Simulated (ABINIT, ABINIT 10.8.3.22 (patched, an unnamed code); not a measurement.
# KI (Fm-3m): bands and cutoff in G0W0 with ABINIT

Aim: raise bands and screening cutoff together for KI (Fm-3m) and follow gap and time.

Calculated with ABINIT 10.8.3.22 (patched build); PBE and many-body steps on it, plane waves.

**1. The starting structure**

The structure is cubic, space group Fm-3m (No. 225). The conventional cell has a = 7.066 Å, b = 7.066 Å, c = 7.066 Å, α = 90.00°, β = 90.00°, γ = 90.00°. K has 6 I at 3.53 Å nearest. I has 6 K at 3.53 Å nearest. Farther neighbours and most contacts between anions are not listed.

The cell and positions come from the Crystallography Open Database and are kept as given unless a step says otherwise. Spin-orbit coupling is left out unless a step names it.

**2. Empty states on the mesh, 2×2×2 mesh, 165 bands**

This step: ABINIT 10.8.3.22 (patched build); DFT, PBE, plane waves, norm-conserving pseudopotentials.

The sums over transitions need many empty states on a uniform mesh; this step solves for them.

run.abi

```
acell 3*1.0 Angstrom
rprim 
  0.000000000000 3.532775000000 3.532775000000
  3.532775000000 0.000000000000 3.532775000000
  3.532775000000 3.532775000000 -0.000000000000
ntypat 2
znucl 19 53
natom 2
typat 1 2
xred 
  0.000000000000 0.000000000000 0.000000000000
  0.500000000000 0.500000000000 0.500000000000
pp_dirpath "pseudos"
pseudos "K.upf, I.upf"
ecut 33
ngkpt 2 2 2
nshiftk 1
shiftk 0 0 0
kptopt 1
chksymbreak 0
iscf -2
irdden 1
istwfk *1
nband 165
nbdbuf 14
tolwfr 1e-09
nstep 60
prtvol 0
indata_prefix "in"
outdata_prefix "out"
tmpdata_prefix "tmp"
```

Launch:

```sh
$ abinit run.abi > log
```

Numbers of over 12 decimals in the logs are rounded to 6 here.

What it wrote:

```text
.Version 10.8.3.22 of ABINIT. v10.8.2 released Aug 2026.

 Symmetries : space group Fm -3 m (#225); Bravais cF (face-center cubic)
[... echo of the input left out ...]
== DATASET  1 ==================================================================
-   mpi_nproc: 1, omp_nthreads: -1 (-1 if OMP is not activated)

--- !DatasetInfo
iteration_state: {dtset: 1, }
dimensions: {natom: 2, nkpt: 3, mband: 165, nsppol: 1, nspinor: 1, nspden: 1, mpw: 5434, }
cutoff_energies: {ecut:  33.0, pawecutdg:  -1.0, }
[...]
2.64419    2.70622    2.75167    2.75167    2.75167    2.76003    2.76003    2.76003
   2.76649    2.78865    2.78865    2.78865    2.84031    2.84031    2.84031    2.85643
   2.85643    2.85643    2.98282    2.98436    2.98548
 prteigrs : prtvol=0 or 1, do not print more k-points.

== END DATASET(S) ==============================================================
================================================================================

 -outvars: echo values of variables after computation  --------
            nband         165
             nkpt           3
          spgroup         225
 [... the other variables as echoed above ...]

 Calculation completed.
```

It took 81 s on 1 MPI rank of Arm Neoverse V1, shared host; peak memory 0.13 GiB.

This step gave:

| Item | Value |
| --- | --- |
| gap | 3.962 eV |
| k of the valence top | 0, 0, 0 |
| k of the conduction bottom | 0, 0, 0 |
| least direct gap | 3.962 eV |
| k points computed | 3 |
| lowest point of the top converged band, above the valence top | 74.9856 eV |

On this mesh the gap is 3.962 eV.

The density comes from a self-consistent run that is not shown.

**3. Screening, 2×2×2 mesh, 25 bands, screening to 62.6 eV**

The RPA dielectric matrix is built and inverted for each q.

This step: RPA screening on PBE, plane waves, norm-conserving pseudopotentials.

run.abi: that of step 2 with these lines changed.

```diff
@@ -20,10 +20,11 @@
 chksymbreak 0
-iscf -2
-irdden 1
 istwfk *1
-nband 165
-nbdbuf 14
-tolwfr 1e-09
-nstep 60
-prtvol 0
+occopt 1
+irdwfk 1
+optdriver 3
+nband 25
+ecuteps 2.3
+inclvkb 2
+awtr 1
+symchi 1
 indata_prefix "in"
```

Launch:

```sh
$ abinit run.abi > log
```

What it wrote:

```text
.Version 10.8.3.22 of ABINIT. v10.8.2 released Aug 2026.

 Symmetries : space group Fm -3 m (#225); Bravais cF (face-center cubic)
[... echo of the input left out ...]
== DATASET  1 ==================================================================
-   mpi_nproc: 1, omp_nthreads: -1 (-1 if OMP is not activated)

--- !DatasetInfo
iteration_state: {dtset: 1, }
dimensions: {natom: 2, nkpt: 3, mband: 25, nsppol: 1, nspinor: 1, nspden: 1, mpw: 5434, }
cutoff_energies: {ecut:  33.0, pawecutdg:  -1.0, }
electrons: {nelect:   1.60000000E+01, charge:   0.00000000E+00, occopt:   1.00000000E+00, tsmear:   1.00000000E-02, }

 SCREENING: Calculation of the susceptibility and dielectric matrices

 Based on a program developped by R.W. Godby, V. Olevano, G. Onida, and L. Reining.
 Incorporated in ABINIT by V. Olevano, G.-M. Rignanese, and M. Torrent.
.Using double precision arithmetic ; gwpc =  8

[... cell and pseudopotentials left out ...]
--------------------------------------------------------------------------------

 ==== K-mesh for the wavefunctions ====
 Number of points in the irreducible wedge :     3
[... list of points left out ...]
 Together with 48 symmetry operations and time-reversal symmetry
 yields     8 points in the full Brillouin Zone.

 ==== Q-mesh for the screening function ====
 Number of points in the irreducible wedge :     3
[... list of points left out ...]
 Together with 48 symmetry operations and time-reversal symmetry
 yields     8 points in the full Brillouin Zone.

 setmesh: FFT mesh size selected  =    32x   32x   32
          total number of points  =        32768

 vcoul_init : cutoff-mode = AUXILIARY_FUNCTION
 q-points for optical limit:   1
     1)      0.000010    0.000020    0.000030

- screening: taking advantage of time-reversal symmetry
- Maximum band index for partially occupied states nbvw = 8
- Remaining bands to be divided among processors   nbcw = 17
- Number of bands treated by each node ~17

 Number of electrons calculated from density =   16.0000; Expected =   16.0000
 average of density, n =  0.026887
 r_s =    2.0707
 omega_plasma =   15.8172 [eV]

 calculating chi0 at frequencies [eV] :
  1    0.000000E+00    0.000000E+00
  2    0.000000E+00    1.581715E+01

--------------------------------------------------------------------------------
  q-point number  1        q = ( 0.000000, 0.000000, 0.000000) [r.l.u.]
--------------------------------------------------------------------------------
[... chi0 elements left out ...]
 For q-point:  0.000010 0.000020 0.000030
  dielectric constant =   3.1880
  dielectric constant without local fields =   3.8760

  Average fulfillment of the sum rule on Im[epsilon] for q-point    1 :     37.01  [%]
[... wings left out ...]
  q-point number  2        q = ( 0.500000, 0.000000, 0.000000) [r.l.u.]
--------------------------------------------------------------------------------
[... chi0 elements left out ...]
  Average fulfillment of the sum rule on Im[epsilon] for q-point    2 :     55.84  [%]

 [... 1 further q-points ...]
```

Wall time 3.5 s (1 MPI rank); peak memory 0.15 GiB.

Numbers from this step:

```yaml
eps_infinity_with_local_fields_on_this_mesh_along_the_program_s_q_direction: 3.188
the_same_without_local_fields: 3.876
plasma_frequency: 15.82 eV
plane_waves_in_the_screening_matrix: 113
```

Local fields lower ε∞ by 18 %. On a Γ-centred mesh this coarse the value itself is usually too large, while a short band sum pulls it down.

**4. 25 bands, 62.6 eV**

The self-energy is evaluated for the states that the input lists, and the levels follow from it, in one-shot runs by the linearised quasiparticle equation.

This step: G0W0 on PBE, plane waves, norm-conserving pseudopotentials.

run.abi: that of step 3 with these lines changed.

```diff
@@ -23,8 +23,15 @@
 irdwfk 1
-optdriver 3
+optdriver 4
 nband 25
+gwcalctyp 0
+ecutsigx 33
+symsigma 1
+nkptgw 1
+kptgw 
+  0.0000000000 0.0000000000 0.0000000000
+bdgw 
+  6 12
 ecuteps 2.3
-inclvkb 2
-awtr 1
-symchi 1
+irdscr 1
+ppmodel 1
 indata_prefix "in"
```

Launch:

```sh
$ abinit run.abi > log
```

What it wrote:

```text
.Version 10.8.3.22 of ABINIT. v10.8.2 released Aug 2026.

 Symmetries : space group Fm -3 m (#225); Bravais cF (face-center cubic)
[... echo of the input left out ...]
== DATASET  1 ==================================================================
-   mpi_nproc: 1, omp_nthreads: -1 (-1 if OMP is not activated)

--- !DatasetInfo
iteration_state: {dtset: 1, }
dimensions: {natom: 2, nkpt: 3, mband: 25, nsppol: 1, nspinor: 1, nspden: 1, mpw: 5434, }
cutoff_energies: {ecut:  33.0, pawecutdg:  -1.0, }
electrons: {nelect:   1.60000000E+01, charge:   0.00000000E+00, occopt:   1.00000000E+00, tsmear:   1.00000000E-02, }

 SIGMA: Calculation of the GW corrections

 Based on a program developped by R.W. Godby, V. Olevano, G. Onida, and L. Reining.
 Incorporated in ABINIT by V. Olevano, G.-M. Rignanese, and M. Torrent.
.Using double precision arithmetic ; gwpc =  8

[... cell and pseudopotentials left out ...]
--------------------------------------------------------------------------------

 ==== K-mesh for the wavefunctions ====
 Number of points in the irreducible wedge :     3
[... list of points left out ...]
 Together with 48 symmetry operations and time-reversal symmetry
 yields     8 points in the full Brillouin Zone.

 ==== Q-mesh for screening function ====
 Number of points in the irreducible wedge :     3
[... list of points left out ...]
 Together with 48 symmetry operations and time-reversal symmetry
 yields     8 points in the full Brillouin Zone.

 vcoul_init : cutoff-mode = AUXILIARY_FUNCTION
 q-points for optical limit:   1
     1)      0.000010    0.000020    0.000030
 setmesh: FFT mesh size selected  =    50x   50x   50
          total number of points  =       125000

 Number of electrons calculated from density =   16.0000; Expected =   16.0000
 average of density, n =  0.026887
 r_s =    2.0707
 omega_plasma =   15.8172 [eV]

 === KS Band Gaps ===
  >>>> For spin  1
   Minimum direct gap =   3.9625 [eV], located at k-point      :   0.0000  0.0000  0.0000
   Fundamental gap    =   3.9625 [eV], Top of valence bands at :   0.0000  0.0000  0.0000
                                       Bottom of conduction at :   0.0000  0.0000  0.0000
 SIGMA fundamental parameters:
 PLASMON POLE MODEL  1
 number of plane-waves for SigmaX                 5329
 number of plane-waves for SigmaC and W            113
 number of plane-waves for wavefunctions          5329
 number of bands                                    25
 number of independent spin polarizations            1
 number of spinorial components                      1
 number of k-points in IBZ                           3
 number of q-points in IBZ                           3
 number of symmetry operations                      48
 number of k-points in BZ                            8
 number of q-points in BZ                            8
 number of frequencies for dSigma/dE                 9
 frequency step for dSigma/dE [eV]                0.25
 number of omega for Sigma on real axis              0
 max omega for Sigma on real axis  [eV]           0.00
 zcut for avoiding poles [eV]                     0.10

 EPSILON^-1 parameters (SCR file):
 dimension of the eps^-1 matrix on file            113
 dimension of the eps^-1 matrix used               113
 number of plane-waves for wavefunctions          5329
 number of bands                                    25
 number of q-points in IBZ                           3
 number of frequencies                               2
 number of real frequencies                          1
 number of imag frequencies                          1

 matrix elements of self-energy operator (all in [eV])

 Perturbative Calculation

--- !SelfEnergy_ee
iteration_state: {dtset: 1, }
kpoint     : [   0.000,    0.000,    0.000, ]
spin       : 1
KS_gap     :    3.962
QP_gap     :    5.548
Delta_QP_KS:    1.586
data: !SigmaeeData |
     Band     E0 <VxcDFT>   SigX SigC(E0)      Z dSigC/dE  Sig(E)    E-E0       E
        6   0.119 -11.197 -13.900   2.200   0.827  -0.209 -11.612  -0.415  -0.297
        7   0.119 -11.197 -13.900   2.200   0.827  -0.209 -11.612  -0.415  -0.297
        8   0.119 -11.197 -13.900   2.200   0.827  -0.209 -11.612  -0.415  -0.297
        9   4.081  -6.337  -2.612  -2.362   0.859  -0.165  -5.167   1.170   5.251
       10   6.624  -7.721  -3.357  -2.195   0.856  -0.168  -5.863   1.857   8.481
       11   6.624  -7.721  -3.357  -2.195   0.856  -0.168  -5.863   1.857   8.481
       12   6.624  -7.721  -3.357  -2.195   0.856  -0.168  -5.863   1.857   8.481

== END DATASET(S) ==============================================================
================================================================================

 -outvars: echo values of variables after computation  --------
           etotal      0.0000000000E+00
            nband          25
             nkpt           3
          spgroup         225
 [... the other variables as echoed above ...]

 Calculation completed.
```

It took 3.2 s on 1 MPI rank; peak memory 0.19 GiB.

This step gave:

```
G0W0 gap on the points computed              : 5.548 eV
starting gap on the mesh                     : 3.962 eV
k of the valence top                         : 0, 0, 0
k of the conduction bottom                   : 0, 0, 0
Z at the valence top                         : 0.827
Z at the conduction bottom                   : 0.859
least direct G0W0 gap on the computed points : 5.548 eV
```

The gap on the mesh goes from 3.96 eV to 5.55 eV, a correction of +1.59 eV.

**5. Screening, 2×2×2 mesh, 66 bands, screening to 114.3 eV**

This step: RPA screening on PBE, plane waves, norm-conserving pseudopotentials.

run.abi: that of step 4 with these lines changed.

```diff
@@ -23,15 +23,8 @@
 irdwfk 1
-optdriver 4
-nband 25
-gwcalctyp 0
-ecutsigx 33
-symsigma 1
-nkptgw 1
-kptgw 
-  0.0000000000 0.0000000000 0.0000000000
-bdgw 
-  6 12
-ecuteps 2.3
-irdscr 1
-ppmodel 1
+optdriver 3
+nband 66
+ecuteps 4.2
+inclvkb 2
+awtr 1
+symchi 1
 indata_prefix "in"
```

Launch:

```sh
$ abinit run.abi > log
```

What it wrote:

```text
.Version 10.8.3.22 of ABINIT. v10.8.2 released Aug 2026.

 Symmetries : space group Fm -3 m (#225); Bravais cF (face-center cubic)
[... echo of the input left out ...]
== DATASET  1 ==================================================================
-   mpi_nproc: 1, omp_nthreads: -1 (-1 if OMP is not activated)

--- !DatasetInfo
iteration_state: {dtset: 1, }
dimensions: {natom: 2, nkpt: 3, mband: 66, nsppol: 1, nspinor: 1, nspden: 1, mpw: 5434, }
cutoff_energies: {ecut:  33.0, pawecutdg:  -1.0, }
electrons: {nelect:   1.60000000E+01, charge:   0.00000000E+00, occopt:   1.00000000E+00, tsmear:   1.00000000E-02, }

 SCREENING: Calculation of the susceptibility and dielectric matrices

 Based on a program developped by R.W. Godby, V. Olevano, G. Onida, and L. Reining.
 Incorporated in ABINIT by V. Olevano, G.-M. Rignanese, and M. Torrent.
.Using double precision arithmetic ; gwpc =  8

[... cell and pseudopotentials left out ...]
--------------------------------------------------------------------------------

 ==== K-mesh for the wavefunctions ====
 Number of points in the irreducible wedge :     3
[... list of points left out ...]
 Together with 48 symmetry operations and time-reversal symmetry
 yields     8 points in the full Brillouin Zone.

 ==== Q-mesh for the screening function ====
 Number of points in the irreducible wedge :     3
[... list of points left out ...]
 Together with 48 symmetry operations and time-reversal symmetry
 yields     8 points in the full Brillouin Zone.

 setmesh: FFT mesh size selected  =    36x   36x   36
          total number of points  =        46656

 vcoul_init : cutoff-mode = AUXILIARY_FUNCTION
 q-points for optical limit:   1
     1)      0.000010    0.000020    0.000030

- screening: taking advantage of time-reversal symmetry
- Maximum band index for partially occupied states nbvw = 8
- Remaining bands to be divided among processors   nbcw = 58
- Number of bands treated by each node ~58

 Number of electrons calculated from density =   16.0000; Expected =   16.0000
 average of density, n =  0.026887
 r_s =    2.0707
 omega_plasma =   15.8172 [eV]

 calculating chi0 at frequencies [eV] :
  1    0.000000E+00    0.000000E+00
  2    0.000000E+00    1.581715E+01

--------------------------------------------------------------------------------
  q-point number  1        q = ( 0.000000, 0.000000, 0.000000) [r.l.u.]
--------------------------------------------------------------------------------
[... chi0 elements left out ...]
 For q-point:  0.000010 0.000020 0.000030
  dielectric constant =   3.2003
  dielectric constant without local fields =   3.9057

  Average fulfillment of the sum rule on Im[epsilon] for q-point    1 :     67.73  [%]
[... wings left out ...]
  q-point number  2        q = ( 0.500000, 0.000000, 0.000000) [r.l.u.]
--------------------------------------------------------------------------------
[... chi0 elements left out ...]
  Average fulfillment of the sum rule on Im[epsilon] for q-point    2 :     76.50  [%]

 [... 1 further q-points ...]
```

Elapsed: 8.1 s, on 1 MPI rank; peak memory 0.25 GiB.

Numbers from this step:

```
ε∞ with local fields, on this mesh, along the program's q direction : 3.200
the same without local fields                                       : 3.906
plasma frequency                                                    : 15.82 eV
plane waves in the screening matrix                                 : 259
```

[end of part 1 of 2]

[Paths, hosts, dates, memory and timing lines, banners, echoed tables and standing remarks are left out of the program output.]

[Logs are printed without paths, hosts, clocks, repeated set-up lines and the standing remarks that a program may print on its own settings, such as how far it seeks lower states.]

[Runs of the session that timed out or met a known fault of the program may be left out.]

[Hosts, paths, dates, database ids (printed as entryN), source tags and the programs' standing remarks are cut or masked in the printed files.]

[G0W0 gaps are taken among the corrected bands and points alone; a level outside them can change the order at an edge.]

[Where the unnamed code stands beside ABINIT at settings called matched, ABINIT's density can come from a denser mesh and the files from another edition; pairs whose starting gaps differed by over 0.03 eV were left out, so agreement reads better than it is.]
